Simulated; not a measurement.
# C_Sr in SrO (Fm-3m), charge +2, part 3 of 3

One charge state (+2) of a substitutional impurity in SrO (Fm-3m), run in a cell of 54 host atoms with 1 Sr taken out and 1 C put in.

Plane-wave PAW DFT, r2SCAN; relaxation and single points of a defect supercell at fixed charge in a uniform background.

So far. Step 2 (Relaxation, r2SCAN): After 80 cycles the residual stands at 0.064, against 0.072 at cycle 41 and a least value of 0.055. The cap of 80 cycles in the input ended the loop. Step 3 (Geometry): Among the atoms that came to bonding distance: O30–C27 1.30 Å (from 2.58); O36–C27 1.30 Å (from 2.58); O48–C27 1.30 Å (from 2.58).

### 4. Levels and charges at this geometry

Level of this step: plane-wave PAW DFT, r2SCAN; single point of a charged defect supercell on the structure relaxed with r2SCAN; PAW set soft_1.

Defect states can disperse in a cell of this size, so the energy is taken again at a 2×2×2 shifted mesh, on the relaxed structure. This run also reports how far each state near the gap is spread.

The sampling is now a 2×2×2 shifted mesh.

qp2.point/input.yaml

```yaml
crystal:
  checkpoint: "../qp2.relax_smeared.run"
  host: checkpoint
total_charge: 2
basis:
  ecutwfc: 500
  xc_grid: 2
hamiltonian:
  xc: r2scan
  pseudopotentials: { kind: paw, paw: { folder: soft_1 } }
kpoints:
  mp_grid: { grid: [2, 2, 2], shift: [0.5, 0.5, 0.5] }
scf:
  occupations: { method: fermi_dirac, width: 0.01 }
  max_iter: 80
output:
  forces: true
  eigenvalues: true
  charged_corrections:
    epsilon: 3.86
    static_epsilon: 21.43
    defect_position: [0.5, 0.5, 0.5]
  eigenstates: { localisation: true }
  populations: true
  band_densities: [{ bands: [v1, v1] }, { bands: [c1, c1] }]
  write_density: true
  write_potential: true
  volumetric_format: npy
checkpoint:
  read: "../qp2.relax_smeared.run"
  write: "../qp2.point.run"
  compress: false
  write_wavefunctions: false
  write_every: 100000
```

Command:

```
$ dft run input.yaml --threads 8 --pin off --max-ram 15073MiB --backend cpu --events-out ev --progress --plain --runs-dir out
```

Numbers of over 12 decimals in the logs are rounded to 6 here.

Log:

```text
[...]
crystal.checkpoint: the structure is that of <dir>, a `relax` run, at its step 23: its result, under r2scan at a charge of 2 e; 54 atoms read, 0 with a starting moment; crystal.structure_sha256 for this input is
[...]
Crystal: 54 atoms, lattice volume = 927.516 Å³
Basis set: ecut = 500 eV, 23505 PW (Γ), exchange–correlation on 160×160×160 points (8 copies of the dense FFT grid, shifted against one another)
Bands: 266, of which v1, the nominal top of the filled ones, is band 212 counted from 1 (211 counted from 0)
Symmetry: 1 space group operations
[...]
k-points: 4 of 8 (time reversal used)
[...]
Stability of the state it starts from, as read at its close in the unpolarized treatment: not read negative (Ritz values of 1 − χ₀K, real part plus size of imaginary part, from 1.0 to 1.9, by its mixing steps under no symmetry)
[...]
SCF iter   6: F=-108139.841144 eV  HF=-108139.841144 eV  |F-HF|=4.37e-10  |Δ(HF+E_count)|=   1.23e-7  Δρ=1.60e-6  dr2=1.69e-8  dr2_τ=3.08e-9  ethr=2.36e-11  ⟨swp⟩=17.0  Hψ=10391  notcnv=0
SCF 1 converged in 6 iterations: F = -108139.841144 eV  dr2 = 1.69e-8
[...]
SCF converged after 6 iterations
Free energy (F): -108139.841144 eV
[...]
Internal energy: -108139.841144 eV  (E = F + TS)
E sigma→0 (E₀):  -108139.841144 eV
Fermi energy:    9.313820 eV
[...]
--- Forces (eV/Å), atoms counted from 1 ---
  atom   1  Sr    -0.00169820    -0.00177639    -0.00091773
  atom   2  O     -0.00402867    -0.00467157     0.00054265
  [... 22 atoms left out ...]
  atom  25  Sr    -0.00405744    -0.00380883     0.00234723
  [... 1 atom left out ...]
  atom  27  C     -0.00097505    -0.00157468    -0.00073295
  [... 2 atoms left out ...]
  atom  30  O     -0.00468890    -0.00591771    -0.01205293
  atom  31  Sr    -0.00028449    -0.00037967     0.00170207
  [... 2 atoms left out ...]
  atom  34  O      0.00202055     0.00049825    -0.00266492
  [... 1 atom left out ...]
  atom  36  O      0.01181261    -0.00338093     0.00511327
  [... 6 atoms left out ...]
  atom  43  Sr    -0.00074731    -0.00046405     0.00183038
  [... 2 atoms left out ...]
  atom  46  O      0.00100767     0.00250639    -0.00299886
  [... 1 atom left out ...]
  atom  48  O     -0.00371612     0.01159962     0.00634490
  [... 3 atoms left out ...]
  atom  52  O      0.00367745     0.00377239     0.00141357
  [... 2 atoms left out ...]
  max |Σ_I F_I| component: 4.61e-3 eV/Å
--- Charged-cell corrections in eV (Makov–Payne, q = +2.000 e, ε = 3.860 of the electrons, 21.430 with the ions) ---
[...]
E_corr1          = +2.209667  (monopole, q²α_M/2εL)
  F Makov-Payne    = n/a  (the rows are of the electrons' constant alone; dft place-levels tells what screens the charge)
[...]
--- Band table (eV) ---
[...]
[... further k-points left out ...]
--- Löwdin populations: 54 sites ---
  site symbol       q [e]
     0     Sr      8.3288
     1      O      7.3627
  [... 22 atoms left out ...]
    24     Sr      8.3207
  [... 1 atom left out ...]
    26      C      3.2762
  [... 2 atoms left out ...]
    29      O      6.6921
    30     Sr      8.3208
  [... 2 atoms left out ...]
    33      O      7.3806
  [... 1 atom left out ...]
    35      O      6.6921
  [... 6 atoms left out ...]
    42     Sr      8.3208
  [... 2 atoms left out ...]
    45      O      7.3806
  [... 1 atom left out ...]
    47      O      6.6922
  [... 3 atoms left out ...]
    51      O      7.3805
  [... 2 atoms left out ...]
  spilling = 0.017701 (of n_electrons = 424.000000)
--- Band densities, each state counted as filled ---
  window                                       electrons  max residual (eV)  cut levels
  bands: [v1, v1]                               2.000000             2.9e-9           0
  bands: [c1, c1]                               2.000000             1.5e-4           0
```

It took 75 s on 8 threads of Arm Neoverse V1, shared host; peak memory 5.6 GiB.

Under r2SCAN at a 2×2×2 shifted mesh the largest force component on this structure is 0.01 eV/Å.

From eigenstates.tsv, first k-point; energies on the run's zero. The participation number counts the atoms that a state is spread over, of 54; bands count from 0.

```tsv
spin	band	energy (eV)	occupation	participation	largest share on	share
both	206	7.211	2.00	13.0	O50	0.18
both	207	7.221	2.00	15.5	O34	0.12
both	208	7.284	2.00	13.2	O50	0.15
both	209	7.286	2.00	13.0	O50	0.17
both	210	7.344	2.00	4.4	O46	0.33
both	211	7.357	2.00	5.0	O52	0.41
both	212	11.261	0.00	27.5	C27	0.07
both	213	11.644	0.00	39.4	C27	0.08
both	214	11.674	0.00	44.2	Sr17	0.04
both	215	11.699	0.00	45.9	Sr17	0.04
both	216	11.945	0.00	36.9	C27	0.06
```

Under r2SCAN at the first k-point of a 2×2×2 shifted mesh, the highest filled state is spread over 5 of 54 atoms, and the lowest empty one, 3.90 eV above it, is spread over 28 of 54 atoms.

Valence electrons by atom (Löwdin), nearest atoms first, with the excess over far atoms of the same element, which can also hold differences between inequivalent host sites (the log counts sites from 0):

```tsv
atom	distance from the centre (Å)	electrons	excess
C27	1.20	3.276	-
O30	1.80	6.692	-0.672
O48	1.81	6.692	-0.672
O36	1.81	6.692	-0.672
O46	2.83	7.381	0.017
O34	2.83	7.381	0.017
O52	2.84	7.381	0.017
Sr25	3.50	8.321	-0.004
```

Smooth density of the highest filled band in the ac plane at fractional y = 0.500, through the centre, with atoms of Sr and C within 0.45 Å of it.

Ten steps, logarithmic in the rise over the least value, from '_' (0.00 × 1e-3 Å⁻³) to '@' (3.24 × 1e-3 Å⁻³), each cell a mean:
```
::::::..__________________....____::::::::::..::::::::::------
::........________________....____..::::::..__........::::--::
..__........______________..::....__........__..----::........
______::......____________........::____________::--::..______
______....::--::....::::........::::..__________..::====::____
__________..::::....--==--::..__....______........::====--..__
__....________......::==++==::____________..........::--::..__
..........____....::::--++++--......______..::::....::--====::
--..........______..::----::::::::::..______..::....::==++++++
==..::----::..__..__....::::::::....________..::::--::--++****
==::++##**====--====--::......____..::--==----====++##++--==++
--::**%%%%++**++++**##**++--::__..--==******++++**++%%@@##----
....==##%%++****++##%%%%%%**==::..--++##%%%%%%****##++%%%%++::
..__::==++--==++--##@@@@@@%%##++--==**##%%@@@@%%**==**======--
..____::::..::--::==##@@@@@@%%##******##%%@@@@@@##==----::..::
....__....::..::::::++##%%@@%%####%%%%%%%%%%@@%%##++::::::::..
....______....::::::::==**########%%@@@@%%%%####**==..::--::::
::..________....::--::::::==++==++##%%%%%%##++++**++--::----::
::..............::::::::--++**************++==##%%##++::::::::
::::::::::..--::....::..::==**++####++==------##%%**++**--..::
::::::::--::::--::..::::..--##%%##**++--::::::--====%%@@##==::
----::......__......::::::::==**##**==::::::::::..--##%%##++--
------::____________..::::::::--====--::::::--::::::==++++--::
::--::::______________..::::..__..::--::::::::::::::::----::::
```
Columns run along a (10.9 Å), rows up along c (10.9 Å). Atoms in or near the plane, at fractional coordinates: Sr at (0.17, 0.17), Sr at (0.17, 0.49), Sr at (0.15, 0.85), Sr at (0.50, 0.18), C at (0.46, 0.63), Sr at (0.50, 0.85), Sr at (0.82, 0.18), Sr at (0.83, 0.49), Sr at (0.83, 0.83).

Smooth density of the lowest empty band in the ac plane at fractional y = 0.500, through the centre, with atoms of Sr and C within 0.45 Å of it.

Ten steps, logarithmic in the rise over the least value, from '_' (0.00 Å⁻³) to '@' (0.11 Å⁻³), each cell a mean:
```
__....______....::::::::::....______..............______......
____..........::::::::::::::::..____................__........
..........::::::::::::::::--::..............::::....__........
::::....::----::::::::::::--==--::..::::::::::::::____..::::::
::::::..::==++--............--====--::::::::::::::......::::::
::::::::..::----..____________::--::::::--::::::......::::..::
::::::::::..__________......______....::------::....__........
..::::::::....________..----..________..::----::::..____......
......::::....________..--**++--________..::::::::..____......
......::....__________..++@@@@%%++________....::::..__........
..::------::....________--##@@@@##--________..::::::::::::....
..::--==----==--::..____..==**##**==..______..--==----==--::..
....::--::..--==--::______..--======::______..::==--..::--::..
..........__..::--::..______..::--::::..____....::::..........
....__________..........______..::::::....____......__........
......________............____....::::..........________......
........______..............____..::::::::........______......
....::::..____............::..__..::::::::::........____......
::::::::..__....::............__..::::::::::::..__............
::::::::____..::::::::::::::..____::::::::::::::..__..::::::::
::::::::......::::::::::::::::....::..................::::::::
::......____..::::::::::::::......::............____....::::::
........____........::::......____............________........
........____..................______............________......
```
Columns run along a (10.9 Å), rows up along c (10.9 Å). Atoms in or near the plane, at fractional coordinates: Sr at (0.17, 0.17), Sr at (0.17, 0.49), Sr at (0.15, 0.85), Sr at (0.50, 0.18), C at (0.46, 0.63), Sr at (0.50, 0.85), Sr at (0.82, 0.18), Sr at (0.83, 0.49), Sr at (0.83, 0.83).

Electrostatic potential energy in the ac plane at fractional y = 0.500, through the centre, with atoms of Sr and C within 0.45 Å of it. With pseudopotentials it is smooth inside the atoms' cores, unlike the true potential.

Ten even steps from '0' (-144 eV) to '9' (13 eV), each cell a mean:
```
9999999999999999999999999999999
9986789999999867899999988899999
9972137999999621489999974358999
9983003899999730048999983004899
9998424799999974248999997302799
9999988899999998888999999866899
9999999999999999999999999999999
9999999999998899999999999999999
9999999999998678999999999999999
9998899999999778999999998899999
9986457999999989999999985468999
9986102799999999999999983004899
9998400489999999999999996202799
9999865689999999999999999855799
9999999999999999999999999999999
9999999999999999999999999999999
9999999999999999999999999999999
9998889999999877899999987799999
9985347999999621489999862158999
9985002799999720048999972005899
9998411589999973148999997314899
9999876789999998778999999878899
9999999999999999999999999999999
9999999999999999999999999999999
```
Columns run along a (10.9 Å; values clipped at the 3rd and 97th percentile), rows up along c (10.9 Å). Atoms in or near the plane, at fractional coordinates: Sr at (0.17, 0.17), Sr at (0.17, 0.49), Sr at (0.15, 0.85), Sr at (0.50, 0.18), C at (0.46, 0.63), Sr at (0.50, 0.85), Sr at (0.82, 0.18), Sr at (0.83, 0.49), Sr at (0.83, 0.83).

From the caveats of place-levels on the r2SCAN run of this state at a 2×2×2 shifted mesh, each cut to its opening words:

- charge +2: it parts from the run at its places by a charge that spreads by about 3.2 Å along one vector (1.5 Å or more is wide), by its potential at epsilon 3.86, taken [...]
- charge +2: its alignment with the host at atomic sites is doubtful: the cell is too small to show whether the defect's potential has decayed: take a larger one

### 5. What came out

```json
{
 "charge": "+2",
 "total moment": "none, the run has no spin polarisation",
 "energy gained in the first finished relaxation of this state as set up": "11.64 eV, from the randomly displaced start",
 "largest displacement from the ideal sites": "1.20 Å",
 "neighbours of C27": "O 1.30, O 1.30, O 1.30, Sr 2.95, Sr 2.95, Sr 2.95 Å",
 "move of C27 off its site": "1.20 Å",
 "highest filled state at the first k-point": "spread over 5 of 54 atoms",
 "lowest empty state at the first k-point": "3.90 eV above it, spread over 28 of 54 atoms"
}
```

**Reading.** At charge +2 the cell relaxes by 11.64 eV from its start (a figure that depends in part on that start) in its first finished relaxation; after the last one (r2SCAN) atoms stand up to 1.20 Å from the ideal sites; at the first k-point the highest filled state is spread over 5 of 54 atoms and the lowest empty one lies 3.90 eV above it. place-levels (r2SCAN) holds charge +2 at 0 μB (lowest) and 2 μB (3.67 eV over the lowest), and puts (+2/+1) at 3.50 eV (no change of the lowest state) above the valence top, with a gap of 3.80 eV. The energy fell by 11.639 eV from the randomly displaced start; against the sites as typed, C27 ends farthest off, by 1.20 Å, once the mean shift is taken out. C27 ends 1.20 Å from where it was put, so the defect's name tells the start alone. Against a neutral run at the same places, place-levels reads the difference in charge as wide (3.15 Å where it is widest against the cell, wide from 1.55 Å); the carrier so read can be that of either run. Fixed occupations did not converge here, and a width of 0.01 eV did. Limits: r2SCAN makes the gap too small and tends to spread out bound carriers.

[Logs are printed without paths, hosts, clocks, repeated set-up lines and the standing remarks that a program may print on its own settings, such as how far it seeks lower states.]

[Hosts, paths, dates, database ids (printed as entryN), source tags and the programs' standing remarks are cut or masked in the printed files.]

[A defect's name tells the site on which it was built; relaxed atoms can leave that site.]

[For some hosts the program warned that the k-mesh of the response run may be too coarse for force constants and the static dielectric constant; such warnings are not shown here.]
